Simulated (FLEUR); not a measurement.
**TmCu: parallel and opposed starts**

Aim: find out whether TmCu carries moments, and which collinear order costs least.

Calculated with FLEUR MaX-R8.1; PBE with U = 6.7 eV, J = 0.7 eV on Tm f; all-electron FLAPW, Dirac cores, scalar-relativistic bands.

Most raw output is cut from this account.

### Step 1. Starting point

It takes space group Pm-3m (No. 221, cubic). Conventional cell: a = 3.384 Å, b = 3.384 Å, c = 3.384 Å, α = 90.00°, β = 90.00°, γ = 90.00°. Nearest to Tm lie 8 Cu at 2.93 Å. Nearest to Cu lie 8 Tm at 2.93 Å. Farther neighbours are not listed.

The cell comes from a database of computed structures and need not be the stable phase.

### Step 2. Order 1, typed as ferro +

The parallel start comes first: it shows whether parallel moments hold. A Hubbard U acts on the open shell, since semilocal functionals spread its electrons too much.

The file n_mmp_mat seeds the f occupations with whole cubic orbitals by Hund's first rule, so that the U acts from the first pass. inpgen writes inp.xml from crystal.txt; cutoffs, mixing, functional, smearing and local orbitals are then set in the file. The k list default-1 (kpts.xml, not shown) is a Γ-centred 8×8×8 mesh; where the ranks do not divide the number of points, some are split in two of half the weight.

Input file inp.xml:

```
<?xml version="1.0" encoding="UTF-8" standalone="no"?>
<fleurInput fleurInputVersion="0.39">
   <comment>
      TmCu
   </comment>
   <calculationSetup>
      <cutoffs Kmax="3.6" Gmax="10.8" GmaxXC="10.8" numbands="0"/>
      <scfLoop itmax="130" minDistance="0.0001" maxIterBroyd="15" imix="Anderson" alpha="0.05" precondParam="0.0" spinf="2.0" sdNocoIR="T"/>
      <coreElectrons ctail="T" frcor="F" kcrel="0" coretail_lmax="0"/>
      <xcFunctional name="pbe" relativisticCorrections="F"/>
      <magnetism jspins="2"/>
      <soc l_soc="F" theta="0.0" phi="0.0" spav="F"/>
      <expertModes spex="0" secvar="F"/>
      <geometryOptimization l_f="F" forcealpha="1.0" forcemix="BFGS" epsdisp="0.00001" epsforce="0.00001"/>
      <ldaU l_linMix="F" mixParam="0.05" spinf="1.0"/>
   </calculationSetup>
   <cell>
      <bzIntegration valenceElectrons="34.0" mode="hist" fermiSmearingEnergy="0.00183747">
         <kPointListSelection listName="default-1"/>
         <xi:include xmlns:xi="http://www.w3.org/2001/XInclude" href="kpts.xml"> </xi:include>
      </bzIntegration>
      <xi:include xmlns:xi="http://www.w3.org/2001/XInclude" href="sym.xml"> </xi:include>
      <bulkLattice scale="1.0">
         <bravaisMatrix>
            <row-1>    6.3957531810156389     0.0000000000000000     0.0000000000000000</row-1>
            <row-2>    0.0000000000000000     6.3957531810156389     0.0000000000000000</row-2>
            <row-3>    0.0000000000000000     0.0000000000000000     6.3957531810156389</row-3>
         </bravaisMatrix>
      </bulkLattice>
   </cell>
   <atomSpecies>
      <species name="Thulium (T2.001" element="Tm" atomicNumber="69">
         <mtSphere radius="2.7" gridPoints="893" logIncrement="0.015"/>
         <atomicCutoffs lmax="10" lnonsphr="8"/>
         <electronConfig flipSpins="F">
            <coreConfig>(1s1/2) (2s1/2) (2p1/2) (2p3/2) (3s1/2) (3p1/2) (3p3/2) (4s1/2) (3d3/2) (3d5/2) (4p1/2) (4p3/2) (4d3/2) (4d5/2)</coreConfig>
            <valenceConfig>(5s1/2) (5p1/2) (5p3/2) (6s1/2) (4f5/2) (4f7/2)</valenceConfig>
            <stateOccupation state="(4f5/2)" spinUp="3.0" spinDown="2.5714285714286"/>
            <stateOccupation state="(4f7/2)" spinUp="4.0" spinDown="3.4285714285714"/>
         </electronConfig>
         <energyParameters s="6" p="6" d="5" f="4"/>
         <ldaU l="3" U="6.7" J="0.7" l_amf="F"/>
         <lo type="SCLO" l="0" n="5" eDeriv="0"/>
         <lo type="SCLO" l="1" n="5" eDeriv="0"/>
      </species>
      <species name="Copper (Cu)" element="Cu" atomicNumber="29">
         <mtSphere radius="2.7" gridPoints="893" logIncrement="0.014"/>
         <atomicCutoffs lmax="10" lnonsphr="8"/>
         <electronConfig flipSpins="F">
            <coreConfig>(1s1/2) (2s1/2) (2p1/2) (2p3/2) (3s1/2) (3p1/2) (3p3/2)</coreConfig>
            <valenceConfig>(4s1/2) (3d3/2) (3d5/2)</valenceConfig>
            <stateOccupation state="(4s1/2)" spinUp="0.500000" spinDown="0.500000"/>
         </electronConfig>
         <energyParameters s="4" p="4" d="3" f="4"/>
      </species>
   </atomSpecies>
   <atomGroups>
      <atomGroup species="Thulium (T2.001">
         <relPos label="                   1">1.000/2.000 1.000/2.000 1.000/2.000</relPos>
         <force calculate="T" relaxXYZ="TTT"/>
      </atomGroup>
      <atomGroup species="Copper (Cu)">
         <relPos label="                   2">.0000000000 .0000000000 .0000000000</relPos>
         <force calculate="T" relaxXYZ="TTT"/>
      </atomGroup>
   </atomGroups>
   <output dos="F" band="F" slice="F">
      <bandDOS minEnergy="-.5*Htr" maxEnergy="0.5*Htr" sigma="0.015" storeEVData="T"/>
      <plotting iplot="0" polar="F">
         <plot TwoD="T" vec1="  1.0  0.0  0.0" vec2="  0.0  1.0  0.0" vec3="  0.0  0.0  1.0" zero="  0.0  0.0  0.0" file="plot"/>
      </plotting>
      <moessbauerParams electricFieldGradient="F" isomerShift="F" coreHyperfine="F" valenceHyperfine="F"/>
   </output>
</fleurInput>
```

Input file crystal.txt:

```
TmCu
&input film=F cartesian=F /
3.38448683000  0.00000000000  0.00000000000
0.00000000000  3.38448683000  0.00000000000
0.00000000000  0.00000000000  3.38448683000
1.8897261246
1.0 1.0 1.0

2
69 0.50000000000  0.50000000000  0.50000000000 : 2.001
29 0.00000000000  0.00000000000  0.00000000000

&kpt div1=8 div2=8 div3=8 gamma=T /
```

Run with:

```
OMP_NUM_THREADS=1 inpgen -f crystal.txt > inpgen.log  # inp.xml is then edited as shown
OMP_NUM_THREADS=1 mpirun -n 4 fleur_MPI > fleur.log
```

It took 21 s on 4 MPI ranks of Intel Xeon Platinum 8488C (Sapphire Rapids), shared host; peak memory 0.27 GiB.

Read from the output:

| Item | Value |
| --- | --- |
| free energy | -414622.8710 eV |
| program's band gap on this mesh (in a metal only a level spacing) | 1.38e-4 eV |
| magnetization | 1.478 μB |
| final state | ferromagnetic |
| largest moment | 1.431 μB |

After 29 cycles the largest moment stands at 1.43 μB.

### Step 3. Start 2: antiferro q=(0,1/2,1/2) +-

An opposed order shows whether neighbours prefer unlike signs.

The cell is doubled to 4 atoms to hold this order. The mesh is halved along the doubled vector, so that both cells sample the same points. The k list default-1 (kpts.xml, not shown) is a Γ-centred 8×4×8 mesh.

Edit inp.xml of step 2 so:

```diff
@@ -17,3 +17,3 @@
    <cell>
-      <bzIntegration valenceElectrons="34.0" mode="hist" fermiSmearingEnergy="0.00183747">
+      <bzIntegration valenceElectrons="68.0" mode="hist" fermiSmearingEnergy="0.00183747">
          <kPointListSelection listName="default-1"/>
@@ -25,4 +25,4 @@
             <row-1>    6.3957531810156389     0.0000000000000000     0.0000000000000000</row-1>
-            <row-2>    0.0000000000000000     6.3957531810156389     0.0000000000000000</row-2>
-            <row-3>    0.0000000000000000     0.0000000000000000     6.3957531810156389</row-3>
+            <row-2>    0.0000000000000000    12.7915063620312779     0.0000000000000000</row-2>
+            <row-3>    0.0000000000000000     6.3957531810156389     6.3957531810156389</row-3>
          </bravaisMatrix>
@@ -39,2 +39,16 @@
             <stateOccupation state="(4f7/2)" spinUp="4.0" spinDown="3.4285714285714"/>
+         </electronConfig>
+         <energyParameters s="6" p="6" d="5" f="4"/>
+         <ldaU l="3" U="6.7" J="0.7" l_amf="F"/>
+         <lo type="SCLO" l="0" n="5" eDeriv="0"/>
+         <lo type="SCLO" l="1" n="5" eDeriv="0"/>
+      </species>
+      <species name="Thulium (T-2.001" element="Tm" atomicNumber="69">
+         <mtSphere radius="2.7" gridPoints="893" logIncrement="0.015"/>
+         <atomicCutoffs lmax="10" lnonsphr="8"/>
+         <electronConfig flipSpins="F">
+            <coreConfig>(1s1/2) (2s1/2) (2p1/2) (2p3/2) (3s1/2) (3p1/2) (3p3/2) (4s1/2) (3d3/2) (3d5/2) (4p1/2) (4p3/2) (4d3/2) (4d5/2)</coreConfig>
+            <valenceConfig>(5s1/2) (5p1/2) (5p3/2) (6s1/2) (4f5/2) (4f7/2)</valenceConfig>
+            <stateOccupation state="(4f5/2)" spinUp="2.5714285714286" spinDown="3.0"/>
+            <stateOccupation state="(4f7/2)" spinUp="3.4285714285714" spinDown="4.0"/>
          </electronConfig>
@@ -58,3 +72,7 @@
       <atomGroup species="Thulium (T2.001">
-         <relPos label="                   1">1.000/2.000 1.000/2.000 1.000/2.000</relPos>
+         <relPos label="                   1">1.000/2.000 .0000000000 1.000/2.000</relPos>
+         <force calculate="T" relaxXYZ="TTT"/>
+      </atomGroup>
+      <atomGroup species="Thulium (T-2.001">
+         <relPos label="                   2">1.000/2.000 1.000/2.000 1.000/2.000</relPos>
          <force calculate="T" relaxXYZ="TTT"/>
@@ -62,3 +80,4 @@
       <atomGroup species="Copper (Cu)">
-         <relPos label="                   2">.0000000000 .0000000000 .0000000000</relPos>
+         <relPos label="                   3">.0000000000 .0000000000 .0000000000</relPos>
+         <relPos label="                   4">.0000000000 1.000/2.000 .0000000000</relPos>
          <force calculate="T" relaxXYZ="TTT"/>
```

Input file crystal.txt:

```
TmCu
&input film=F cartesian=F /
3.38448683000  0.00000000000  0.00000000000
0.00000000000  6.76897366000  0.00000000000
0.00000000000  3.38448683000  3.38448683000
1.8897261246
1.0 1.0 1.0

4
69 0.50000000000  0.00000000000  0.50000000000 : 2.001
69 0.50000000000  0.50000000000  0.50000000000 : -2.001
29 0.00000000000  0.00000000000  0.00000000000
29 0.00000000000  0.50000000000  0.00000000000

&kpt div1=8 div2=4 div3=8 gamma=T /
```

Wall time 7.8 min (4 MPI ranks); peak memory 0.46 GiB.

The run stopped without converging, so none of its numbers is a property of the system.

After 130 cycles the density distance stands at 0.0082 me/bohr³, above the threshold of 0.0001.

### Step 4. Start 3: antiferro q=(1/2,1/2,1/2) +-

Another pattern of signs weighs the neighbour shells otherwise.

This order needs a doubled cell of 4 atoms. The mesh is halved along the doubled vector, so that both cells sample the same points. The k list default-1 (kpts.xml, not shown) is a Γ-centred 4×8×8 mesh.

Edit inp.xml of step 3 so:

```diff
@@ -24,5 +24,5 @@
          <bravaisMatrix>
-            <row-1>    6.3957531810156389     0.0000000000000000     0.0000000000000000</row-1>
-            <row-2>    0.0000000000000000    12.7915063620312779     0.0000000000000000</row-2>
-            <row-3>    0.0000000000000000     6.3957531810156389     6.3957531810156389</row-3>
+            <row-1>   12.7915063620312779     0.0000000000000000     0.0000000000000000</row-1>
+            <row-2>    6.3957531810156389     6.3957531810156389     0.0000000000000000</row-2>
+            <row-3>    6.3957531810156389     0.0000000000000000     6.3957531810156389</row-3>
          </bravaisMatrix>
@@ -72,3 +72,3 @@
       <atomGroup species="Thulium (T2.001">
-         <relPos label="                   1">1.000/2.000 .0000000000 1.000/2.000</relPos>
+         <relPos label="                   1">1.000/2.000 1.000/2.000 1.000/2.000</relPos>
          <force calculate="T" relaxXYZ="TTT"/>
@@ -76,3 +76,3 @@
       <atomGroup species="Thulium (T-2.001">
-         <relPos label="                   2">1.000/2.000 1.000/2.000 1.000/2.000</relPos>
+         <relPos label="                   2">.0000000000 1.000/2.000 1.000/2.000</relPos>
          <force calculate="T" relaxXYZ="TTT"/>
@@ -80,4 +80,4 @@
       <atomGroup species="Copper (Cu)">
-         <relPos label="                   3">.0000000000 .0000000000 .0000000000</relPos>
-         <relPos label="                   4">.0000000000 1.000/2.000 .0000000000</relPos>
+         <relPos label="                   3">-1.000/4.000 .0000000000 .0000000000</relPos>
+         <relPos label="                   4">1.000/4.000 .0000000000 .0000000000</relPos>
          <force calculate="T" relaxXYZ="TTT"/>
```

Input file crystal.txt:

```
TmCu
&input film=F cartesian=F /
6.76897366000  0.00000000000  0.00000000000
3.38448683000  3.38448683000  0.00000000000
3.38448683000  0.00000000000  3.38448683000
1.8897261246
1.0 1.0 1.0

4
69 0.75000000000  0.50000000000  0.50000000000 : 2.001
69 0.25000000000  0.50000000000  0.50000000000 : -2.001
29 0.00000000000  0.00000000000  0.00000000000
29 0.50000000000  0.00000000000  0.00000000000

&kpt div1=4 div2=8 div3=8 gamma=T /
```

The job ended after 99 s (4 MPI ranks; peak memory 0.39 GiB; 6.6 min of CPU time).

Spin moment in the muffin-tin sphere by atom:

| atom | spin moment in the muffin-tin sphere (μB) |
| --- | --- |
| Tm1 | 1.14 |
| Tm2 | -1.14 |
| Cu3 | 0.00 |
| Cu4 | 0.00 |

This step gave:

- free energy: -829248.8243 eV
- program's band gap on this mesh (in a metal only a level spacing): 7.64e-4 eV
- magnetization: 0 μB
- final state: antiferromagnetic

It lies 1541 meV a seeded atom under the first start (under a U so large a difference can come mostly from another filling of the orbitals), and its largest moment is 1.14 μB against 1.43 μB.

### Step 5. Energies of the orders

Free energies are divided by the number of seeded atoms, so that cells of unlike size compare. Wavevectors q in the names are fractions of the primitive cell's reciprocal vectors.

Orders:

```csv
start,final state,typed order kept,energy over the lowest (meV a seeded atom),largest sphere moment (μB),net moment (μB a primitive cell),mesh matched,CPU time (s)
ferro +,ferromagnetic,yes,1541,1.431,1.478,yes,81.45
"antiferro q=(1/2,1/2,1/2) +-",antiferromagnetic,yes,0,1.139,0,yes,396.5
```

Eigenvalues of the occupation matrices of the first corrected atom:

```csv
start,majority spin,minority spin
ferro +,0.99 0.99 0.99 0.99 0.99 0.99 0.99,0.99 0.99 0.99 0.99 0.53 0.53 0.53
"antiferro q=(1/2,1/2,1/2) +-",0.99 0.99 0.99 0.99 0.99 0.98 0.98,0.99 0.99 0.98 0.97 0.93 0.93 0.00
```

### Step 6. Outcome

```yaml
moments_largest_by_run: 1.43, 1.14 μB
spread_of_the_energies: 1541 meV a seeded atom
```

In words: No order can be named lowest. Under a U these runs seem to end in unlike orbital states: the occupations of the corrected shell differ between them, or their energies lie too far apart for exchange. The differences are then no exchange energies. Open f shells have many stationary orbital fillings, so the state need not be the lowest, and spin-only moments miss the orbital part.

[Logs and program files are shortened in this print: banners, set-up blocks, solver, clock and traceback lines can be left out without a mark of their own.]

[Logs are printed without paths, hosts, clocks, repeated set-up lines and the standing remarks that a program may print on its own settings, such as how far it seeks lower states.]

[Hosts, paths, dates, database ids (printed as entryN), source tags and the programs' standing remarks are cut or masked in the printed files.]

[Where a cell is said to come from a database of computed structures, the database is the Materials Project.]
